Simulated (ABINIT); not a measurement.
# Excitons of Cu2O (Cuprite) on ever denser meshes, part 2 of 3

Aim: the absorption spectrum of Cu2O (Cuprite) with electron-hole interaction, and what each part of the kernel does.

ABINIT 10.8.3; LDA and many-body steps on it, plane waves. Known limits of the many-body steps: not at the basis limit; d shell near the gap, gap tends to lie low; coarse k mesh; bindings not settled in the k mesh.

So far. Step 5 (Excitons): The lowest state lies at 1.166 eV, 0.195 eV under the direct gap. Step 6 (Model screening): The lowest state lies at 1.173 eV, 0.188 eV under the direct gap.

The database entry behind the starting cell differs from later determinations by our own check (0.1 to 0.3 % short, probably kX units), so it need not match the best structure at ambient conditions.

### Step 7. Empty states on the mesh, 6×6×6 mesh, 56 bands

This step: DFT, LDA, plane waves, norm-conserving pseudopotentials.

run.abi

```
acell 3*1.0 Angstrom
rprim 
  4.260000000000 0.000000000000 0.000000000000
  0.000000000000 4.260000000000 0.000000000000
  0.000000000000 0.000000000000 4.260000000000
ntypat 2
znucl 29 8
natom 6
typat 1 1 1 1 2 2
xred 
  0.250000000000 0.250000000000 0.250000000000
  0.250000000000 0.750000000000 0.750000000000
  0.750000000000 0.750000000000 0.250000000000
  0.750000000000 0.250000000000 0.750000000000
  0.000000000000 0.000000000000 0.000000000000
  0.500000000000 0.500000000000 0.500000000000
pp_dirpath "pseudos"
pseudos "Cu.upf, O.upf"
ecut 38
ngkpt 6 6 6
nshiftk 1
shiftk 0 0 0
kptopt 1
chksymbreak 0
iscf -2
irdden 1
istwfk *1
nband 56
nbdbuf 4
tolwfr 1e-09
nstep 60
prtvol 0
indata_prefix "in"
outdata_prefix "out"
tmpdata_prefix "tmp"
```

On the command line:

```
OMP_NUM_THREADS=1 mpirun -n 4 abinit run.abi > log
```

Numbers of over 12 decimals in the logs are rounded to 6 here.

What it wrote:

```text
.Version 10.8.3 of ABINIT. v10.8.2 released Aug 2026.

 Symmetries : space group Pn -3 m (#224); Bravais cP (primitive cubic)
[... echo of the input left out ...]
== DATASET  1 ==================================================================
-   mpi_nproc: 4, omp_nthreads: 1 (-1 if OMP is not activated)

--- !DatasetInfo
iteration_state: {dtset: 1, }
dimensions: {natom: 6, nkpt: 20, mband: 56, nsppol: 1, nspinor: 1, nspden: 1, mpw: 5904, }
cutoff_energies: {ecut:  38.0, pawecutdg:  -1.0, }
[...]
0.15692    0.21037    0.21037    0.21037    0.22904    0.25425    0.25425    0.49766
   0.49766    0.49766    0.54945    0.54945    0.54945    0.59680    0.67285    0.67359
 prteigrs : prtvol=0 or 1, do not print more k-points.

== END DATASET(S) ==============================================================
================================================================================

 -outvars: echo values of variables after computation  --------
            nband          56
             nkpt          20
          spgroup         224
 [... the other variables as echoed above ...]

 Calculation completed.
```

Wall time 32 s (4 MPI ranks of Arm Neoverse V2, shared host); peak memory 0.38 GiB.

Numbers from this step:

| Property | Result |
| --- | --- |
| gap | 0.5080 eV |
| k of the valence top | 0, 0, 0 |
| k of the conduction bottom | 0, 0, 0 |
| least direct gap | 0.5080 eV |
| k points computed | 20 |
| lowest point of the top converged band, above the valence top | 7.348 eV |

On this mesh the gap is 0.508 eV.

### Step 8. k mesh (6×6×6)

This step: Bethe-Salpeter equation on LDA with a scissors shift, plane waves, norm-conserving pseudopotentials.

Changes to run.abi since step 7:

```diff
@@ -24,10 +24,21 @@
 chksymbreak 0
-iscf -2
+istwfk *1
+occopt 1
+irdwfk 1
+optdriver 99
+bs_calctype 1
+mbpt_sciss 0.853 eV
+bs_loband 42
+nband 45
+bs_exchange_term 1
+bs_coulomb_term 21
+bs_coupling 0
+bs_algorithm 1
+bs_freq_mesh 0 4 0.05 eV
+zcut 0.1 eV
+ecuteps 3
+ecutwfn 19
+inclvkb 2
+mdf_epsinf 11.4
 irdden 1
-istwfk *1
-nband 56
-nbdbuf 4
-tolwfr 1e-09
-nstep 60
-prtvol 0
 indata_prefix "in"
```

What it wrote:

```text
.Version 10.8.3 of ABINIT. v10.8.2 released Aug 2026.

 Symmetries : space group Pn -3 m (#224); Bravais cP (primitive cubic)
[... echo of the input left out ...]
== DATASET  1 ==================================================================
-   mpi_nproc: 4, omp_nthreads: 1 (-1 if OMP is not activated)

--- !DatasetInfo
iteration_state: {dtset: 1, }
dimensions: {natom: 6, nkpt: 20, mband: 45, nsppol: 1, nspinor: 1, nspden: 1, mpw: 2103, }
cutoff_energies: {ecut:  19.0, pawecutdg:  -1.0, }
electrons: {nelect:   8.80000000E+01, charge:   0.00000000E+00, occopt:   1.00000000E+00, tsmear:   1.00000000E-02, }

 Exciton: Calculation of dielectric properties by solving the Bethe-Salpeter equation
 in frequency domain and reciprocal space on a transitions basis set.
 Based on a program developed by L. Reining, V. Olevano, F. Sottile,
 S. Albrecht, and G. Onida. Incorporated in ABINIT by M. Giantomassi.

.Using double precision arithmetic ; gwpc =  8

[... cell and pseudopotentials left out ...]
--------------------------------------------------------------------------------

 ==== K-mesh for the wavefunctions ====
 Number of points in the irreducible wedge :    20
[... list of points left out ...]
 Together with 48 symmetry operations and time-reversal symmetry
 yields   216 points in the full Brillouin Zone.

 ==== Q-mesh for the screening function ====
 Number of points in the irreducible wedge :    20
[... list of points left out ...]
 Together with 48 symmetry operations and time-reversal symmetry
 yields   216 points in the full Brillouin Zone.

 vcoul_init : cutoff-mode = AUXILIARY_FUNCTION
 q-points for optical limit:   1
     1)      0.000010    0.000020    0.000030
 setmesh: FFT mesh size selected  =    24x   24x   24
[...]
q = (  0.000000  0.000000  1.281234) [r.l.u.]
 Number of electrons calculated from density =   87.2462; Expected =   88.0000
 average of density, n =  0.167233
 r_s =    1.1260
 omega_plasma =   39.4472 [eV]

. Writing resonant excitonic Hamiltonian on file out_BSR; file size=   0.00 [Gb].
 Direct diagonalization of the resonant excitonic Hamiltonian, Matrix size= 648
. Using LAPACK sequential version.
 Excitonic eigenvalues in eV up to n=   32
   1.22565   1.22565   1.22571   1.53341   1.53343   1.53361   1.53526   1.53526
   1.53526   1.53589   1.53589   1.53589   1.54500   1.54500   1.54500   1.82603
   1.82603   1.82604   1.82729   1.82730   1.82730   1.83002   1.83053   1.83053
   1.83432   1.83433   1.83449   2.09417   2.09451   2.09452   2.09452   2.10229

 First excitonic eigenvalue=    1.23 [eV]
 Last  excitonic eigenvalue=    4.18 [eV]

 GW  direct gap       1.36  0.00 [eV]
 EXC direct gap       1.23  0.00 [eV]
 EXC binding energy   0.14  0.00 [eV]

 Excitonic eigenvalues up to the GW energy gap [eV]
  1 (  1.23  0.00)
  2 (  1.23  0.00)
  3 (  1.23  0.00)

 Macroscopic dielectric function:
 omega [eV] <KS_RPA_nlf>  <GW_RPA_nlf>  <BSE>
   0.0000   1.8698   0.0000   1.6670   0.0000   1.7068   0.0000
   0.0500   1.8701   0.0011   1.6672   0.0005   1.7069   0.0006
   0.1000   1.8709   0.0023   1.6675   0.0010   1.7074   0.0012
[...]
0.4000   1.8882   0.0095   1.6751   0.0041   1.7165   0.0049
   0.4500   1.8932   0.0108   1.6773   0.0047   1.7191   0.0056

 Writing KS-RPA macroscopic dielectric function without local fields to file: out_RPA_NLF_MDF
 Writing GW-RPA macroscopic dielectric function without local fields to file: out_GW_NLF_MDF
 Writing EXC Macroscopic dielectric function to file: out_EXC_MDF

== END DATASET(S) ==============================================================
================================================================================

 -outvars: echo values of variables after computation  --------
           etotal      0.0000000000E+00
            nband          45
             nkpt          20
          spgroup         224
 [... the other variables as echoed above ...]

 Calculation completed.
```

The job ended after 16 s (4 MPI ranks; peak memory 0.84 GiB).

This step gave:

```yaml
direct_gap_of_the_transition_levels: 1.361 eV
transitions_in_the_window: 648
first_strong_exciton_over_a_fiftieth_of_the_strongest_listed: 1.826 eV
lowest_state: 1.226 eV
binding_of_the_lowest_state_below_the_direct_gap: 0.1354 eV
coulomb_term_of_one_mesh_cell: 0.1403 eV
```

The binding is 0.96 times the screened Coulomb term of one mesh cell (0.14 eV), so it is not shown settled.

The lowest state lies at 1.226 eV, 0.135 eV under the direct gap.

The ε₂ has structure finer than the step of the table below, so its rows give means over 0.2 eV, whole bins alone (the curve runs from 0 to 3.95 eV). Peaks (eV: height): BSE 3.40: 4.78; no electron-hole interaction 3.55: 4.73; Kohn-Sham, no shift 2.70: 4.74, 3.05: 4.00.

Mean over the three Cartesian directions of q; broadening 0.1 eV; transition window only. Limits: finite bands, cutoff and mesh; d shell near the gap, gap tends to lie low; exciton not shown settled in the k mesh. The ε₂ by photon energy; means over each step:

```csv
photon energy (eV),BSE,no electron-hole interaction,"Kohn-Sham, no shift"
0.2,0.00241,0.00201,0.00461
0.4,0.00495,0.00413,0.00953
0.6,0.00772,0.00638,0.0152
0.8,0.0108,0.00890,0.0224
1.0,0.0146,0.0118,0.0330
1.2,0.0192,0.0153,0.0471
1.4,0.0253,0.0197,0.0705
1.6,0.0347,0.0255,0.105
1.8,0.0522,0.0342,0.175
2.0,0.0733,0.0473,0.329
2.2,0.109,0.0669,0.573
2.4,0.179,0.0960,1.40
2.6,0.329,0.153,3.38
2.8,0.528,0.283,4.15
3.0,1.04,0.488,3.54
3.2,2.58,1.10,2.86
3.4,4.45,2.70,1.08
3.6,3.43,4.42,0.385
3.8,3.16,3.41,0.181
```

The window of bands is narrower than in the first exciton run, so this row is not like for like with it.

### Step 9. Empty states on the mesh, 8×8×8 mesh, 56 bands

This step: DFT, LDA, plane waves, norm-conserving pseudopotentials.

Changes to run.abi since step 8:

```diff
@@ -19,3 +19,3 @@
 ecut 38
-ngkpt 6 6 6
+ngkpt 8 8 8
 nshiftk 1
@@ -24,21 +24,10 @@
 chksymbreak 0
+iscf -2
+irdden 1
 istwfk *1
-occopt 1
-irdwfk 1
-optdriver 99
-bs_calctype 1
-mbpt_sciss 0.853 eV
-bs_loband 42
-nband 45
-bs_exchange_term 1
-bs_coulomb_term 21
-bs_coupling 0
-bs_algorithm 1
-bs_freq_mesh 0 4 0.05 eV
-zcut 0.1 eV
-ecuteps 3
-ecutwfn 19
-inclvkb 2
-mdf_epsinf 11.4
-irdden 1
+nband 56
+nbdbuf 4
+tolwfr 1e-09
+nstep 60
+prtvol 0
 indata_prefix "in"
```

What it wrote:

```text
.Version 10.8.3 of ABINIT. v10.8.2 released Aug 2026.

 Symmetries : space group Pn -3 m (#224); Bravais cP (primitive cubic)
[... echo of the input left out ...]
== DATASET  1 ==================================================================
-   mpi_nproc: 4, omp_nthreads: 1 (-1 if OMP is not activated)

--- !DatasetInfo
iteration_state: {dtset: 1, }
dimensions: {natom: 6, nkpt: 35, mband: 56, nsppol: 1, nspinor: 1, nspden: 1, mpw: 5904, }
cutoff_energies: {ecut:  38.0, pawecutdg:  -1.0, }
[...]
0.15692    0.21037    0.21037    0.21037    0.22904    0.25425    0.25425    0.49766
   0.49766    0.49766    0.54945    0.54945    0.54945    0.59680    0.67285    0.67359
 prteigrs : prtvol=0 or 1, do not print more k-points.

== END DATASET(S) ==============================================================
================================================================================

 -outvars: echo values of variables after computation  --------
            nband          56
             nkpt          35
          spgroup         224
 [... the other variables as echoed above ...]

 Calculation completed.
```

The job ended after 55 s (4 MPI ranks; peak memory 0.46 GiB).

Numbers from this step:

* gap: 0.5080 eV
* k of the valence top: 0, 0, 0
* k of the conduction bottom: 0, 0, 0
* least direct gap: 0.5080 eV
* k points computed: 35
* lowest point of the top converged band, above the valence top: 7.417 eV

On this mesh the gap is 0.508 eV.

### Step 10. k mesh (8×8×8)

This step: Bethe-Salpeter equation on LDA with a scissors shift, plane waves, norm-conserving pseudopotentials.

Changes to run.abi since step 9:

```diff
@@ -24,10 +24,21 @@
 chksymbreak 0
-iscf -2
+istwfk *1
+occopt 1
+irdwfk 1
+optdriver 99
+bs_calctype 1
+mbpt_sciss 0.853 eV
+bs_loband 42
+nband 45
+bs_exchange_term 1
+bs_coulomb_term 21
+bs_coupling 0
+bs_algorithm 1
+bs_freq_mesh 0 4 0.05 eV
+zcut 0.1 eV
+ecuteps 3
+ecutwfn 19
+inclvkb 2
+mdf_epsinf 11.4
 irdden 1
-istwfk *1
-nband 56
-nbdbuf 4
-tolwfr 1e-09
-nstep 60
-prtvol 0
 indata_prefix "in"
```

What it wrote:

```text
.Version 10.8.3 of ABINIT. v10.8.2 released Aug 2026.

 Symmetries : space group Pn -3 m (#224); Bravais cP (primitive cubic)
[... echo of the input left out ...]
== DATASET  1 ==================================================================
-   mpi_nproc: 4, omp_nthreads: 1 (-1 if OMP is not activated)

--- !DatasetInfo
iteration_state: {dtset: 1, }
dimensions: {natom: 6, nkpt: 35, mband: 45, nsppol: 1, nspinor: 1, nspden: 1, mpw: 2103, }
cutoff_energies: {ecut:  19.0, pawecutdg:  -1.0, }
[...]
Writing KS-RPA macroscopic dielectric function without local fields to file: out_RPA_NLF_MDF
 Writing GW-RPA macroscopic dielectric function without local fields to file: out_GW_NLF_MDF
 Writing EXC Macroscopic dielectric function to file: out_EXC_MDF

== END DATASET(S) ==============================================================
================================================================================

 -outvars: echo values of variables after computation  --------
           etotal      0.0000000000E+00
            nband          45
             nkpt          35
          spgroup         224
 [... the other variables as echoed above ...]

 Calculation completed.
```

Elapsed: 73 s, on 4 MPI ranks; peak memory 1.3 GiB.

Numbers from this step:

```
direct gap of the transition levels                            : 1.361 eV
transitions in the window                                      : 1536
first strong exciton (over a fiftieth of the strongest listed) : 1.433 eV
lowest state                                                   : 1.256 eV
binding of the lowest state below the direct gap               : 0.1050 eV
Coulomb term of one mesh cell                                  : 0.1052 eV
```

The binding is 1.00 times the screened Coulomb term of one mesh cell (0.11 eV), so it is not shown settled.

The lowest state lies at 1.256 eV, 0.105 eV under the direct gap.

The window of bands is narrower than in the first exciton run, so this row is not like for like with it.

### Step 11. Empty states on the mesh, 10×10×10 mesh, 56 bands

This step: DFT, LDA, plane waves, norm-conserving pseudopotentials.

Changes to run.abi since step 10:

```diff
@@ -19,3 +19,3 @@
 ecut 38
-ngkpt 8 8 8
+ngkpt 10 10 10
 nshiftk 1
@@ -24,21 +24,10 @@
 chksymbreak 0
+iscf -2
+irdden 1
 istwfk *1
-occopt 1
-irdwfk 1
-optdriver 99
-bs_calctype 1
-mbpt_sciss 0.853 eV
-bs_loband 42
-nband 45
-bs_exchange_term 1
-bs_coulomb_term 21
-bs_coupling 0
-bs_algorithm 1
-bs_freq_mesh 0 4 0.05 eV
-zcut 0.1 eV
-ecuteps 3
-ecutwfn 19
-inclvkb 2
-mdf_epsinf 11.4
-irdden 1
+nband 56
+nbdbuf 4
+tolwfr 1e-09
+nstep 60
+prtvol 0
 indata_prefix "in"
```

What it wrote:

```text
.Version 10.8.3 of ABINIT. v10.8.2 released Aug 2026.

 Symmetries : space group Pn -3 m (#224); Bravais cP (primitive cubic)
[... echo of the input left out ...]
== DATASET  1 ==================================================================
-   mpi_nproc: 4, omp_nthreads: 1 (-1 if OMP is not activated)

--- !DatasetInfo
iteration_state: {dtset: 1, }
dimensions: {natom: 6, nkpt: 56, mband: 56, nsppol: 1, nspinor: 1, nspden: 1, mpw: 5904, }
cutoff_energies: {ecut:  38.0, pawecutdg:  -1.0, }
[...]
0.15692    0.21037    0.21037    0.21037    0.22904    0.25425    0.25425    0.49766
   0.49766    0.49766    0.54945    0.54945    0.54945    0.59680    0.67285    0.67359
 prteigrs : prtvol=0 or 1, do not print more k-points.

== END DATASET(S) ==============================================================
================================================================================

 -outvars: echo values of variables after computation  --------
            nband          56
             nkpt          56
          spgroup         224
 [... the other variables as echoed above ...]

 Calculation completed.
```

It took 84 s on 4 MPI ranks; peak memory 0.56 GiB; 5.6 min of CPU time.

This step gave:

| Property | Result |
| --- | --- |
| gap | 0.5080 eV |
| k of the valence top | 0, 0, 0 |
| k of the conduction bottom | 0, 0, 0 |
| least direct gap | 0.5080 eV |
| k points computed | 56 |
| lowest point of the top converged band, above the valence top | 7.344 eV |

On this mesh the gap is 0.508 eV.

### Step 12. k mesh (10×10×10)

This step: Bethe-Salpeter equation on LDA with a scissors shift, plane waves, norm-conserving pseudopotentials.

Changes to run.abi since step 11:

```diff
@@ -24,10 +24,21 @@
 chksymbreak 0
-iscf -2
+istwfk *1
+occopt 1
+irdwfk 1
+optdriver 99
+bs_calctype 1
+mbpt_sciss 0.853 eV
+bs_loband 42
+nband 45
+bs_exchange_term 1
+bs_coulomb_term 21
+bs_coupling 0
+bs_algorithm 1
+bs_freq_mesh 0 4 0.05 eV
+zcut 0.1 eV
+ecuteps 3
+ecutwfn 19
+inclvkb 2
+mdf_epsinf 11.4
 irdden 1
-istwfk *1
-nband 56
-nbdbuf 4
-tolwfr 1e-09
-nstep 60
-prtvol 0
 indata_prefix "in"
```

What it wrote:

```text
.Version 10.8.3 of ABINIT. v10.8.2 released Aug 2026.

 Symmetries : space group Pn -3 m (#224); Bravais cP (primitive cubic)
[... echo of the input left out ...]
== DATASET  1 ==================================================================
-   mpi_nproc: 4, omp_nthreads: 1 (-1 if OMP is not activated)

--- !DatasetInfo
iteration_state: {dtset: 1, }
dimensions: {natom: 6, nkpt: 56, mband: 45, nsppol: 1, nspinor: 1, nspden: 1, mpw: 2103, }
cutoff_energies: {ecut:  19.0, pawecutdg:  -1.0, }
[...]
Writing KS-RPA macroscopic dielectric function without local fields to file: out_RPA_NLF_MDF
 Writing GW-RPA macroscopic dielectric function without local fields to file: out_GW_NLF_MDF
 Writing EXC Macroscopic dielectric function to file: out_EXC_MDF

== END DATASET(S) ==============================================================
================================================================================

 -outvars: echo values of variables after computation  --------
           etotal      0.0000000000E+00
            nband          45
             nkpt          56
          spgroup         224
 [... the other variables as echoed above ...]

 Calculation completed.
```

Wall time 4.9 min (4 MPI ranks); peak memory 2 GiB.

This step gave:

```
direct gap of the transition levels                            : 1.361 eV
transitions in the window                                      : 3000
first strong exciton (over a fiftieth of the strongest listed) : 1.391 eV
lowest state                                                   : 1.275 eV
binding of the lowest state below the direct gap               : 0.08613 eV
Coulomb term of one mesh cell                                  : 0.08419 eV
```

The binding is 1.0 times the screened Coulomb term of one mesh cell (0.08 eV), so it is not shown settled.

The lowest state lies at 1.275 eV, 0.086 eV under the direct gap.

Mean over the three Cartesian directions of q; broadening 0.1 eV; transition window only. Limits: finite bands, cutoff and mesh; d shell near the gap, gap tends to lie low; exciton not shown settled in the k mesh. Table of ε₂ by photon energy; read off at these points:

| photon energy (eV) | BSE | no electron-hole interaction | Kohn-Sham, no shift |
| --- | --- | --- | --- |
| 0.00 | 0 | 0 | 0 |
| 0.20 | 0.0024 | 0.002 | 0.0046 |
| 0.40 | 0.00483 | 0.0041 | 0.0096 |
| 0.60 | 0.00753 | 0.00630 | 0.0159 |
| 0.80 | 0.0106 | 0.0088 | 0.0234 |
| 1.00 | 0.0143 | 0.0117 | 0.0332 |
| 1.20 | 0.0189 | 0.0153 | 0.0467 |
| 1.40 | 0.0254 | 0.0201 | 0.0710 |
| 1.60 | 0.0345 | 0.0264 | 0.109 |
| 1.80 | 0.0509 | 0.0353 | 0.170 |
| 2.00 | 0.0717 | 0.0467 | 0.286 |
| 2.20 | 0.122 | 0.0659 | 0.652 |
| 2.40 | 0.179 | 0.100 | 1.70 |
| 2.60 | 0.282 | 0.152 | 3.00 |
| 2.80 | 0.528 | 0.248 | 3.58 |
| 2.95 | 0.947 | 0.426 | 4.13 |
| 3.00 | 1.15 | 0.531 | 4.06 |
| 3.20 | 2.72 | 1.29 | 2.87 |
| 3.40 | 3.35 | 2.62 | 0.929 |
| 3.60 | 3.95 | 3.51 | 0.328 |
| 3.65 | 4.10 | 3.58 | 0.269 |
| 3.80 | 3.28 | 4.13 | 0.167 |

The window of bands is narrower than in the first exciton run, so this row is not like for like with it.

### Step 13. Triplet (no exchange term)

Changes to run.abi since step 12:

```diff
@@ -19,3 +19,3 @@
 ecut 38
-ngkpt 10 10 10
+ngkpt 4 4 4
 nshiftk 1
@@ -30,6 +30,6 @@
 mbpt_sciss 0.853 eV
-bs_loband 42
-nband 45
-bs_exchange_term 1
-bs_coulomb_term 21
+bs_loband 31
+nband 47
+bs_exchange_term 0
+bs_coulomb_term 11
 bs_coupling 0
@@ -41,4 +41,3 @@
 inclvkb 2
-mdf_epsinf 11.4
-irdden 1
+irdscr 1
 indata_prefix "in"
```

What it wrote:

```text
.Version 10.8.3 of ABINIT. v10.8.2 released Aug 2026.

 Symmetries : space group Pn -3 m (#224); Bravais cP (primitive cubic)
[... echo of the input left out ...]
== DATASET  1 ==================================================================
-   mpi_nproc: 4, omp_nthreads: 1 (-1 if OMP is not activated)

--- !DatasetInfo
iteration_state: {dtset: 1, }
dimensions: {natom: 6, nkpt: 10, mband: 47, nsppol: 1, nspinor: 1, nspden: 1, mpw: 2103, }
cutoff_energies: {ecut:  19.0, pawecutdg:  -1.0, }
[...]
Writing KS-RPA macroscopic dielectric function without local fields to file: out_RPA_NLF_MDF
 Writing GW-RPA macroscopic dielectric function without local fields to file: out_GW_NLF_MDF
 Writing EXC Macroscopic dielectric function to file: out_EXC_MDF

== END DATASET(S) ==============================================================
================================================================================

 -outvars: echo values of variables after computation  --------
           etotal      0.0000000000E+00
            nband          47
             nkpt          10
          spgroup         224
 [... the other variables as echoed above ...]

 Calculation completed.
```

Wall time 3.5 min (4 MPI ranks); peak memory 0.64 GiB; 14 min of CPU time.

The lowest triplet lies at 1.129 eV; without spin-orbit coupling triplets are dark, so no spectrum is read.

[end of part 2 of 3]

[Paths, hosts, dates, memory and timing lines, banners, echoed tables and standing remarks are left out of the program output.]

[Logs are printed without paths, hosts, clocks, repeated set-up lines and the standing remarks that a program may print on its own settings, such as how far it seeks lower states.]

[Runs of the session that timed out or met a known fault of the program may be left out.]

[Hosts, paths, dates, database ids (printed as entryN), source tags and the programs' standing remarks are cut or masked in the printed files.]

[G0W0 gaps are taken among the corrected bands and points alone; a level outside them can change the order at an edge.]

[Where the unnamed code stands beside ABINIT at settings called matched, ABINIT's density can come from a denser mesh and the files from another edition; pairs whose starting gaps differed by over 0.03 eV were left out, so agreement reads better than it is.]
